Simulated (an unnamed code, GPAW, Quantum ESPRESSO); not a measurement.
# Monolayer T-CoS2: surface electronic structure, part 6 of 8

How far below the vacuum do the levels of monolayer T-CoS2 lie, and where along the normal do they sit?

unnamed code, Quantum ESPRESSO 7.5 and GPAW 26.7.0; DFT, LDA, plane-wave PAW, default files, scalar-relativistic (the session's first sound run).

So far, work function, upper face (eV): step 3 (relaxing the atoms, LDA) 5.98; step 4 (bands by layer, LDA) 5.98; step 6 (Quantum ESPRESSO: planar potential) 6.01.

**8. Quantum ESPRESSO: bands**

Level of this step: DFT, LDA, plane waves, ultrasoft GBRV pseudopotentials, scalar-relativistic (Quantum ESPRESSO).

The bands are solved at chosen points on the fixed potential, and their plane-wave coefficients give each state's share by layer.

bands.in reads:

```
&control
  calculation = 'bands'
  prefix = 'pes'
  outdir = './tmp'
  pseudo_dir = './pp'
  verbosity = 'high'
/
&system
  ibrav = 0
  nat = 3
  ntyp = 2
  ecutwfc = 40.0
  ecutrho = 200.0
  occupations = 'smearing'
  nbnd = 23
  smearing = 'fd'
  degauss = 0.00367
  nspin = 2
  starting_magnetization(2) = 0.118
/
&electrons
  conv_thr = 1.8e-08
  mixing_beta = 0.3
  electron_maxstep = 120
  mixing_mode = 'local-TF'
  diago_full_acc = .true.
/
ATOMIC_SPECIES
S 32.0600 s_lda_v1.4.uspp.F.UPF
Co 58.9332 co_lda_v1.2.uspp.F.UPF
CELL_PARAMETERS angstrom
 3.093069224 0.000000000 -0.000000000
 -1.546534612 2.678676524 -0.000000000
 -0.000000000 -0.000000000 17.538735109
ATOMIC_POSITIONS crystal
S -0.000000000 -0.000000000 0.572113144
Co 0.666666667 0.333333333 0.500000000
S 0.333333333 0.666666667 0.427886856
K_POINTS crystal
48
 0.33333333 0.33333333 0.00000000 1
 0.31666667 0.31666667 0.00000000 1
 0.30000000 0.30000000 0.00000000 1
 0.28333333 0.28333333 0.00000000 1
 0.26666667 0.26666667 0.00000000 1
 0.25000000 0.25000000 0.00000000 1
 ! [... 40 more points ...]
 0.36666667 0.26666667 0.00000000 1
 0.35000000 0.30000000 0.00000000 1
```

Command:

```
$ OMP_NUM_THREADS=1 mpirun -n 4 pw.x -nk 4 -in bands.in > bands.out
```

The log of the run:

```text
[banner, memory and clock lines left out]
Program PWSCF v.7.5 starts

          URL

     Atomic positions and unit cell read from directory:
     ./tmp/pes.save/

     Message from routine setup:
     using ibrav=0 with symmetry is DISCOURAGED, use correct ibrav instead

     G-vector sticks info

     bravais-lattice index     =            0
     lattice parameter (alat)  =       5.8451  a.u.
     unit-cell volume          =     980.6291 (a.u.)^3
     number of atoms/cell      =            3
     number of atomic types    =            2
     number of electrons       =        29.00
     number of Kohn-Sham states=           23
     kinetic-energy cutoff     =      40.0000  Ry
     charge density cutoff     =     200.0000  Ry
     Exchange-correlation= SLA  PZ   NOGX NOGC
                           (   1   1   0   0   0   0   0)

     celldm(1)=   5.845054  celldm(2)=   0.000000  celldm(3)=   0.000000
     celldm(4)=   0.000000  celldm(5)=   0.000000  celldm(6)=   0.000000

     crystal axes: (cart. coord. in units of alat)
               a(1) = (   1.000000   0.000000  -0.000000 )
               a(2) = (  -0.500000   0.866025  -0.000000 )
               a(3) = (  -0.000000  -0.000000   5.670334 )

     reciprocal axes: (cart. coord. in units 2 pi/alat)
               b(1) = (  1.000000  0.577350  0.000000 )
               b(2) = (  0.000000  1.154701  0.000000 )
               b(3) = (  0.000000  0.000000  0.176356 )

     PseudoPot. # 1 for S  read from file:
     ./pp/s_lda_v1.4.uspp.F.UPF
     Pseudo is Ultrasoft + core correction, Zval =  6.0
     Generated by new atomic code, or converted to UPF format
     Using radial grid of  907 points,  6 beta functions with:
                l(1) =   0
                l(2) =   0
                l(3) =   1
                l(4) =   1
                l(5) =   2
                l(6) =   2
     Q(r) pseudized with  8 coefficients,  rinner =    1.300   1.300   1.300
                                                       1.300   1.300

     PseudoPot. # 2 for Co read from file:
     ./pp/co_lda_v1.2.uspp.F.UPF
     Pseudo is Ultrasoft + core correction, Zval = 17.0
     Generated by new atomic code, or converted to UPF format
     Using radial grid of  863 points,  6 beta functions with:
                l(1) =   0
                l(2) =   0
                l(3) =   1
                l(4) =   1
                l(5) =   2
                l(6) =   2
     Q(r) pseudized with  8 coefficients,  rinner =    1.200   1.200   1.200
                                                       1.200   1.200

     atomic species   valence    mass     pseudopotential
     S                 6.00    32.06000     S ( 1.00)
     Co               17.00    58.93320     Co( 1.00)

     Starting magnetic structure
     atomic species   magnetization
     S               0.000
     Co              0.118

     12 Sym. Ops., with inversion, found ( 6 have fractional translation)

                                    s                        frac. trans.

      isym =  1     identity

 cryst.   s( 1) = (     1          0          0      )
                  (     0          1          0      )
                  (     0          0          1      )

 cart.    s( 1) = (  1.0000000  0.0000000  0.0000000 )
                  (  0.0000000  1.0000000  0.0000000 )
                  (  0.0000000  0.0000000  1.0000000 )

      isym =  2     180 deg rotation - cart. axis [1,0,0]

 cryst.   s( 2) = (     1          0          0      )    f =( -0.3333333 )
                  (    -1         -1          0      )       (  0.3333333 )
                  (     0          0         -1      )       (  0.0000000 )

 cart.    s( 2) = (  1.0000000  0.0000000  0.0000000 )    f =( -0.5000000 )
                  (  0.0000000 -1.0000000  0.0000000 )       (  0.2886751 )
                  (  0.0000000  0.0000000 -1.0000000 )       (  0.0000000 )

      isym =  3     120 deg rotation - cryst. axis [0,0,1]

 cryst.   s( 3) = (     0          1          0      )
                  (    -1         -1          0      )
                  (     0          0          1      )

 cart.    s( 3) = ( -0.5000000 -0.8660254  0.0000000 )
                  (  0.8660254 -0.5000000  0.0000000 )
                  (  0.0000000  0.0000000  1.0000000 )

      isym =  4     120 deg rotation - cryst. axis [0,0,-1]

 cryst.   s( 4) = (    -1         -1          0      )
                  (     1          0          0      )
                  (     0          0          1      )

 cart.    s( 4) = ( -0.5000000  0.8660254  0.0000000 )
                  ( -0.8660254 -0.5000000  0.0000000 )
                  (  0.0000000  0.0000000  1.0000000 )

      isym =  5     180 deg rotation - cryst. axis [0,1,0]

 cryst.   s( 5) = (    -1         -1          0      )    f =( -0.3333333 )
                  (     0          1          0      )       (  0.3333333 )
                  (     0          0         -1      )       (  0.0000000 )

 cart.    s( 5) = ( -0.5000000 -0.8660254  0.0000000 )    f =( -0.5000000 )
                  ( -0.8660254  0.5000000  0.0000000 )       (  0.2886751 )
                  (  0.0000000  0.0000000 -1.0000000 )       (  0.0000000 )

      isym =  6     180 deg rotation - cryst. axis [1,1,0]

 cryst.   s( 6) = (     0          1          0      )    f =( -0.3333333 )
                  (     1          0          0      )       (  0.3333333 )
                  (     0          0         -1      )       (  0.0000000 )

 cart.    s( 6) = ( -0.5000000  0.8660254  0.0000000 )    f =( -0.5000000 )
                  (  0.8660254  0.5000000  0.0000000 )       (  0.2886751 )
                  (  0.0000000  0.0000000 -1.0000000 )       (  0.0000000 )

      isym =  7     inversion

 cryst.   s( 7) = (    -1          0          0      )    f =( -0.3333333 )
                  (     0         -1          0      )       (  0.3333333 )
                  (     0          0         -1      )       (  0.0000000 )

 cart.    s( 7) = ( -1.0000000  0.0000000  0.0000000 )    f =( -0.5000000 )
                  (  0.0000000 -1.0000000  0.0000000 )       (  0.2886751 )
                  (  0.0000000  0.0000000 -1.0000000 )       (  0.0000000 )

      isym =  8     inv. 180 deg rotation - cart. axis [1,0,0]

 cryst.   s( 8) = (    -1          0          0      )
                  (     1          1          0      )
                  (     0          0          1      )

 cart.    s( 8) = ( -1.0000000  0.0000000  0.0000000 )
                  (  0.0000000  1.0000000  0.0000000 )
                  (  0.0000000  0.0000000  1.0000000 )

      isym =  9     inv. 120 deg rotation - cryst. axis [0,0,1]

 cryst.   s( 9) = (     0         -1          0      )    f =( -0.3333333 )
[...]

     Check: negative core charge=   -0.000009
     Generating pointlists ...
     new r_m :   0.2918 (alat units)  1.7058 (a.u.) for type    1
     new r_m :   0.2918 (alat units)  1.7058 (a.u.) for type    2

     The potential is recalculated from file :
     ./tmp/pes.save/charge-density

     negative rho (up, down):  6.511E-05 6.509E-05
     Starting wfcs are   21 randomized atomic wfcs +    2 random wfcs

     Band Structure Calculation
     Davidson diagonalization with overlap

     Computing kpt #:     1  of    24 on this pool

     Computing kpt #:     2  of    24 on this pool

     Computing kpt #:     3  of    24 on this pool
     c_bands:  1 eigenvalues not converged

     Computing kpt #:     4  of    24 on this pool

     Computing kpt #:     5  of    24 on this pool
     c_bands:  1 eigenvalues not converged

     Computing kpt #:     6  of    24 on this pool

     Computing kpt #:     7  of    24 on this pool
     c_bands:  1 eigenvalues not converged

     Computing kpt #:     8  of    24 on this pool

     Computing kpt #:     9  of    24 on this pool

     Computing kpt #:    10  of    24 on this pool

     Computing kpt #:    11  of    24 on this pool

     Computing kpt #:    12  of    24 on this pool

     Computing kpt #:    13  of    24 on this pool

     Computing kpt #:    14  of    24 on this pool

     Computing kpt #:    15  of    24 on this pool

     Computing kpt #:    16  of    24 on this pool

     Computing kpt #:    17  of    24 on this pool

     Computing kpt #:    18  of    24 on this pool

     Computing kpt #:    19  of    24 on this pool

     Computing kpt #:    20  of    24 on this pool

     Computing kpt #:    21  of    24 on this pool

     Computing kpt #:    22  of    24 on this pool

     Computing kpt #:    23  of    24 on this pool

     Computing kpt #:    24  of    24 on this pool

     ethr =  6.21E-11,  avg # of iterations = 75.4

     End of band structure calculation

 ------ SPIN UP ------------

          k = 0.3333 0.5774 0.0000 (  4218 PWs)   bands (ev):

   -95.3186 -59.0899 -59.0409 -59.0409 -13.3160 -13.3160  -6.7759  -6.6490
    -6.6490  -4.7692  -4.0985  -4.0985  -2.2300  -1.4765  -1.4765   0.4232
     0.4232   5.8380   7.4200   7.4200   8.6673  10.1002  10.1002

          k = 0.3167 0.5485 0.0000 (  4208 PWs)   bands (ev):

   -95.3186 -59.0899 -59.0422 -59.0395 -13.3721 -13.2846  -6.8941  -6.6844
    -6.4531  -4.7836  -4.1176  -4.0546  -2.2194  -1.5185  -1.4451   0.2767
     0.5889   5.8509   7.1813   7.5911   8.7857   9.8570  10.1656

          k = 0.3000 0.5196 0.0000 (  4190 PWs)   bands (ev):

   -95.3186 -59.0900 -59.0431 -59.0381 -13.4685 -13.2666  -6.9785  -6.7170
    -6.2046  -4.8107  -4.1726  -3.9433  -2.1838  -1.5842  -1.4091   0.1506
     0.7659   5.8959   6.8610   7.8011   9.0291   9.4630  10.0191

          k = 0.2833 0.4907 0.0000 (  4194 PWs)   bands (ev):

   -95.3187 -59.0901 -59.0438 -59.0367 -13.6057 -13.2650  -6.9842  -6.7409
    -5.9518  -4.8262  -4.2670  -3.7867  -2.1205  -1.6721  -1.3664   0.0532
     0.9347   5.9757   6.5523   8.0362   8.9953   9.2374   9.6881

          k = 0.2667 0.4619 0.0000 (  4212 PWs)   bands (ev):

   -95.3187 -59.0902 -59.0440 -59.0352 -13.7801 -13.2817  -6.9119  -6.7502
    -5.7038  -4.8159  -4.3986  -3.6000  -2.0320  -1.7748  -1.3175  -0.0115
     1.0771   6.0856   6.2938   8.2523   8.5478   9.1911   9.3727

          k = 0.2500 0.4330 0.0000 (  4210 PWs)   bands (ev):

   -95.3188 -59.0904 -59.0438 -59.0338 -13.9850 -13.3175  -6.7679  -6.7398
    -5.4699  -4.7743  -4.5602  -3.3921  -1.9466  -1.8597  -1.2643  -0.0427
     1.1775   6.1024   6.2117   8.0072   8.5459   8.8606   9.0024

          k = 0.2333 0.4041 0.0000 (  4218 PWs)   bands (ev):

   -95.3189 -59.0906 -59.0433 -59.0324 -14.2121 -13.3719  -6.7063  -6.5622
    -5.2638  -4.7374  -4.7006  -3.1687  -2.0158  -1.7719  -1.2102  -0.0402
     1.2259   5.9802   6.3231   7.6081   8.4086   8.4516   8.8773

          k = 0.2167 0.3753 0.0000 (  4204 PWs)   bands (ev):

   -95.3191 -59.0909 -59.0423 -59.0311 -14.4526 -13.4429  -6.6480  -6.3070
    -5.1375  -4.8754  -4.5964  -2.9342  -2.1132  -1.6377  -1.1592  -0.0019
     1.2208   5.9129   6.3538   7.2910   8.0690   8.0816   8.7193

          k = 0.2000 0.3464 0.0000 (  4206 PWs)   bands (ev):

[...]
1.1706   5.8680   6.2259   7.0792   7.7790   7.8010   8.5980

          k = 0.1833 0.3175 0.0000 (  4200 PWs)   bands (ev):

[...]
1.0908   5.8035   5.9723   6.8713   7.5549   7.6731   8.5437

          k = 0.1667 0.2887 0.0000 (  4194 PWs)   bands (ev):

[...]
1.0005   5.6798   5.6906   6.6136   7.3969   7.6445   8.5479

          k = 0.1500 0.2598 0.0000 (  4184 PWs)   bands (ev):

[...]
0.9186   5.3912   5.5306   6.3424   7.2676   7.6510   8.5236

          k = 0.1333 0.2309 0.0000 (  4174 PWs)   bands (ev):

[...]
0.8636   5.1224   5.3444   6.0833   7.1319   7.6766   8.3412

          k = 0.1167 0.2021 0.0000 (  4156 PWs)   bands (ev):

[...]
1.0537   4.8795   5.1531   5.8466   6.9776   7.7244   8.0923

          k = 0.1000 0.1732 0.0000 (  4152 PWs)   bands (ev):

[...]
1.2916   4.6654   4.9717   5.6366   6.8091   7.7976   7.8312

          k = 0.0833 0.1443 0.0000 (  4144 PWs)   bands (ev):

[...]
1.5077   4.4814   4.8090   5.4553   6.6340   7.5726   7.8900

[...]
------ SPIN DOWN ----------

[...]
k = 0.4667 0.3464 0.0000 (  4204 PWs)   bands (ev):

[...]
1.2765   4.9412   6.0268   6.7180   6.9867   8.7798   9.0213

          k = 0.4500 0.3753 0.0000 (  4202 PWs)   bands (ev):

[...]
1.2364   5.1539   6.2541   7.0779   7.1885   8.4496   9.1111

          k = 0.4333 0.4041 0.0000 (  4208 PWs)   bands (ev):

[...]
1.1776   5.3798   6.4535   7.4894   7.5997   8.1142   9.2400

          k = 0.4167 0.4330 0.0000 (  4204 PWs)   bands (ev):

[...]
1.0980   5.5781   6.6492   7.7039   8.0053   8.2039   9.4148

          k = 0.4000 0.4619 0.0000 (  4206 PWs)   bands (ev):

   -95.3182 -59.0897 -59.0453 -59.0340 -13.5073 -13.3761  -7.5313  -6.5568
    -5.5055  -4.8966  -4.1472  -3.7048  -2.1715  -1.6796  -1.4875   0.2912
     0.9965   5.7258   6.8567   7.4908   8.4792   8.8072   9.6474

          k = 0.3833 0.4907 0.0000 (  4198 PWs)   bands (ev):

   -95.3181 -59.0896 -59.0442 -59.0357 -13.4565 -13.3342  -7.3567  -6.5680
    -5.8479  -4.8657  -4.1499  -3.8364  -2.1847  -1.6050  -1.4652   0.2088
     0.8736   5.8143   7.0756   7.3268   9.0495   9.3037   9.6241

          k = 0.3667 0.5196 0.0000 (  4194 PWs)   bands (ev):

   -95.3181 -59.0895 -59.0431 -59.0374 -13.4055 -13.3047  -7.1609  -6.5878
    -6.1798  -4.8244  -4.1288  -3.9644  -2.2039  -1.5485  -1.4535   0.2121
     0.7324   5.8471   7.2656   7.2890   9.1854   9.6184   9.6597

          k = 0.3500 0.5485 0.0000 (  4202 PWs)   bands (ev):

   -95.3181 -59.0895 -59.0418 -59.0390 -13.3575 -13.2959  -6.9487  -6.6155
    -6.4708  -4.7855  -4.1064  -4.0624  -2.2217  -1.5081  -1.4559   0.2903
     0.5791   5.8449   7.3041   7.4436   8.8162   9.9164  10.0513

     XML data file, pseudopotentials, collected wavefunctions

```

A(k,E), total, spin up over k along the path and E. Zero: Fermi level.

Ten even steps from '_' (0.01 eV⁻¹) to '@' (4.46 eV⁻¹), each cell a mean:
```
##--______::--..________________::==--..____________::--==##
__::--====::__________..::....__________________________..__
________________::==**######**====::________________________
______..::--==****==::______..====++==..____________________
##**======++==--..______________..::==####--::....::--==**##
::--++**==....----....------::..::::____::++++++++****==--::
====--::--++##++++####--::--**##++++==::....::--++++========
________..--....__..::%%@@%%--....::==++====**##--__________
______..--________++##==--==##++==----++##**==----..________
____::::______..**--__________--::........::----++**==..____
**++::______::++::______________::________________::====****
----==::::====--__________________::________________..------
======**##==::::--------==--------++++====**########========
______::==--==::..::++++==++++::..__----==::......::==..____
____::::__--==..----..________::--..::==______________--____
__--::__..::--##--______________::##--::--____________..--__
##==::==++==::..----..______..----..--::..------------==++##
******++::__________::--==----..______::::______________--**
________________________________________::::__________--::__
__________________________________________::--..::----..____
____________________________________________..::::..________
____________________________________________________________
```
Columns: k along the path (Å⁻¹) from 0 to 3.20; rows upwards: E (eV) from -7.7 to 1.61.

Peaks of A(k,E) at the labelled points: for each region the eleven nearest the zero at most, each over 6 % of that point's highest, and the highest may be left out; weight and spread sum the levels within three half widths or 0.3 eV, so near peaks share levels. Peaks of the spectral function, the first 40 of 53 rows:

```csv
point,weight on,E (eV),A (1/eV),weight near the peak,rms spread of levels (eV)
K,total,-5.56,18.19,6,0.06
K,total,-3.68,8.242,2,0
K,total,-3.02,15.87,4,0
K,total,-1.14,8.191,2,0
K,total,-0.38,15.88,4,0
K,total,1.52,15.77,4,0
K,top,-5.56,0.754,0.246,0.06
K,top,-3.68,0.568,0.134,0
K,top,-3.02,2.356,0.598,0
K,top,-0.38,1.021,0.258,0
K,top,1.52,1.813,0.46,0
K,middle,-5.56,4.35,1.318,0.054
K,middle,-3.02,5.7,1.444,0
K,middle,-1.14,5.928,1.459,0
K,middle,-0.38,9.698,2.444,0
K,middle,1.52,5.452,1.38,0
Γ,total,-5.8,7.901,2,0
Γ,total,-3.9,15.96,4,0
Γ,total,-1.72,16.7,6,0.112
Γ,total,-1.48,9.782,6,0.112
Γ,total,-0.84,8.163,2,0
Γ,total,0.72,15.99,4,0
Γ,top,-5.8,1.246,0.317,0
Γ,top,-3.9,0.154,0.037,0
Γ,top,-1.48,1.785,0.452,0.03
Γ,top,-0.84,1.034,0.256,0
Γ,top,0.72,0.732,0.182,0
Γ,middle,-5.8,2.914,0.736,0
Γ,middle,-3.9,8.435,2.115,0
Γ,middle,-1.72,11.67,3.26,0.073
Γ,middle,-0.84,2.574,0.623,0
Γ,middle,0.72,1.283,0.316,0
M,total,-6.94,7.931,2,0
M,total,-5.48,7.971,2,0
M,total,-3.76,13.63,4,0.033
M,total,-2.26,8.302,2,0
M,total,-1.68,10.61,4,0.064
M,total,-1.58,10.63,4,0.064
M,total,-0.96,8.522,2,0
M,total,-0.56,8.372,2,0
```

Levels are drawn here with a half width of 0.08 eV, so heights of A(k,E) don't compare between steps with other widths.

[end of part 6 of 8]

[Logs are printed without paths, hosts, clocks, repeated set-up lines and the standing remarks that a program may print on its own settings, such as how far it seeks lower states.]

[Hosts, paths, dates, database ids (printed as entryN), source tags and the programs' standing remarks are cut or masked in the printed files.]

[Maps of the electrostatic potential energy from the unnamed code leave out the sawtooth potential of an applied field or a dipole correction, so their vacuum need not be flat; work functions include it.]
